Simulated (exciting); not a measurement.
Consider SnS2 (Berndtite-2T), space group P-3m1.

```xyz
3
Lattice="3.6390 0.0000 0.0000 -1.8195 3.1515 0.0000 0.0000 0.0000 5.8680" Properties=species:S:1:pos:R:3 pbc="T T T"
Sn    0.0000    0.0000    0.0000
S     1.8195    1.0505    4.4010
S     0.0000    2.1010    1.4670
```

Absorber: atom 1, with 6 S at 2.56 Å (octahedral, site symmetry -3m). Method: exciting, all-electron LAPW+lo, PBEsol, exchange and screened direct term (singlet BSE), 5×5×2 shifted k points, 25 conduction bands, |G+q| up to 3 bohr⁻¹ (2 in the exchange term), full RPA screening with nempty = 50, Lorentzian half width 1.38 eV.

The database entry behind the starting cell differs from later determinations by our own check (c about 0.5 % short), so it need not match the best structure at ambient conditions.

Question: What does the Sn L₃ spectrum look like, and is there a bound core exciton?

Bound core exciton? Yes on this mesh: the first bright state (over 5 % of the brightest) lies at -0.99 eV from the Kohn–Sham onset. Maxima (height): 8.2 eV (0.80) and 16.3 eV (1.00).

Energy from the Kohn–Sham onset, core level to the lowest empty state found on the meshes used; Im ε in relative units:

```tsv
E (eV)	Im ε
-8.5	0.03
-8.0	0.03
-7.5	0.03
-7.0	0.04
-6.5	0.04
-6.0	0.04
-5.5	0.05
-5.0	0.05
-4.5	0.06
-4.0	0.07
-3.5	0.08
-3.0	0.10
-2.5	0.13
-2.0	0.16
-1.5	0.21
-1.0	0.25
-0.5	0.26
0.0	0.26
0.5	0.26
1.0	0.25
1.5	0.26
2.0	0.29
2.5	0.34
3.0	0.42
3.5	0.52
4.0	0.63
4.5	0.70
5.0	0.73
5.5	0.72
6.0	0.72
6.5	0.74
7.0	0.76
7.5	0.78
8.0	0.80
8.5	0.80
9.0	0.79
9.5	0.77
10.0	0.76
10.5	0.75
11.0	0.76
11.5	0.78
12.0	0.81
12.5	0.83
13.0	0.84
13.5	0.85
14.0	0.86
14.5	0.89
15.0	0.93
15.5	0.97
16.0	1.00
16.5	1.00
17.0	0.97
17.5	0.94
18.0	0.90
18.5	0.85
19.0	0.81
```

With 50 k points the binding energies are rough, and fine structure above the first lines is partly noise of the mesh. Exchange and the short-range direct term aren't converged in the kernel cutoff. The zero comes from the shifted mesh, which comes near the band minimum without meeting it. The conduction states carry no spin here, so the exchange coupling to the spinor core hole is only partly held. This core level is treated alone, with no coupling to its spin–orbit partner. The Kohn–Sham onset, 3852 eV, is no photon energy (tabulated edge of the element: 3929 eV): the scale needs a rigid shift. No quasiparticle correction widens the gap or stretches the bands. Vibrations and energy-dependent lifetimes are left out. The structure is a published determination, not relaxed.

Wall times in the study that this comes from, which may hold more runs than are used here (exciting, PBEsol, LAPW, SnS2, 3 atoms, k-mesh 5×5×2), all on 2 MPI ranks of Arm Neoverse V2, shared host:

| run | empty bands | runs | wall time |
| --- | --- | --- | --- |
| SCF | – | 2 | 20 to 22 s each |
| core-level BSE | 25 | 1 | 15 min |

Each time is that of one step. Some steps read the files of earlier runs, which need not all be listed here.

[Banner, clock and machine lines of the logs are left out without a mark of their own.]

[Logs are printed without paths, hosts, clocks, repeated set-up lines and the standing remarks that a program may print on its own settings, such as how far it seeks lower states.]

[Hosts, paths, dates, database ids (printed as entryN), source tags and the programs' standing remarks are cut or masked in the printed files.]
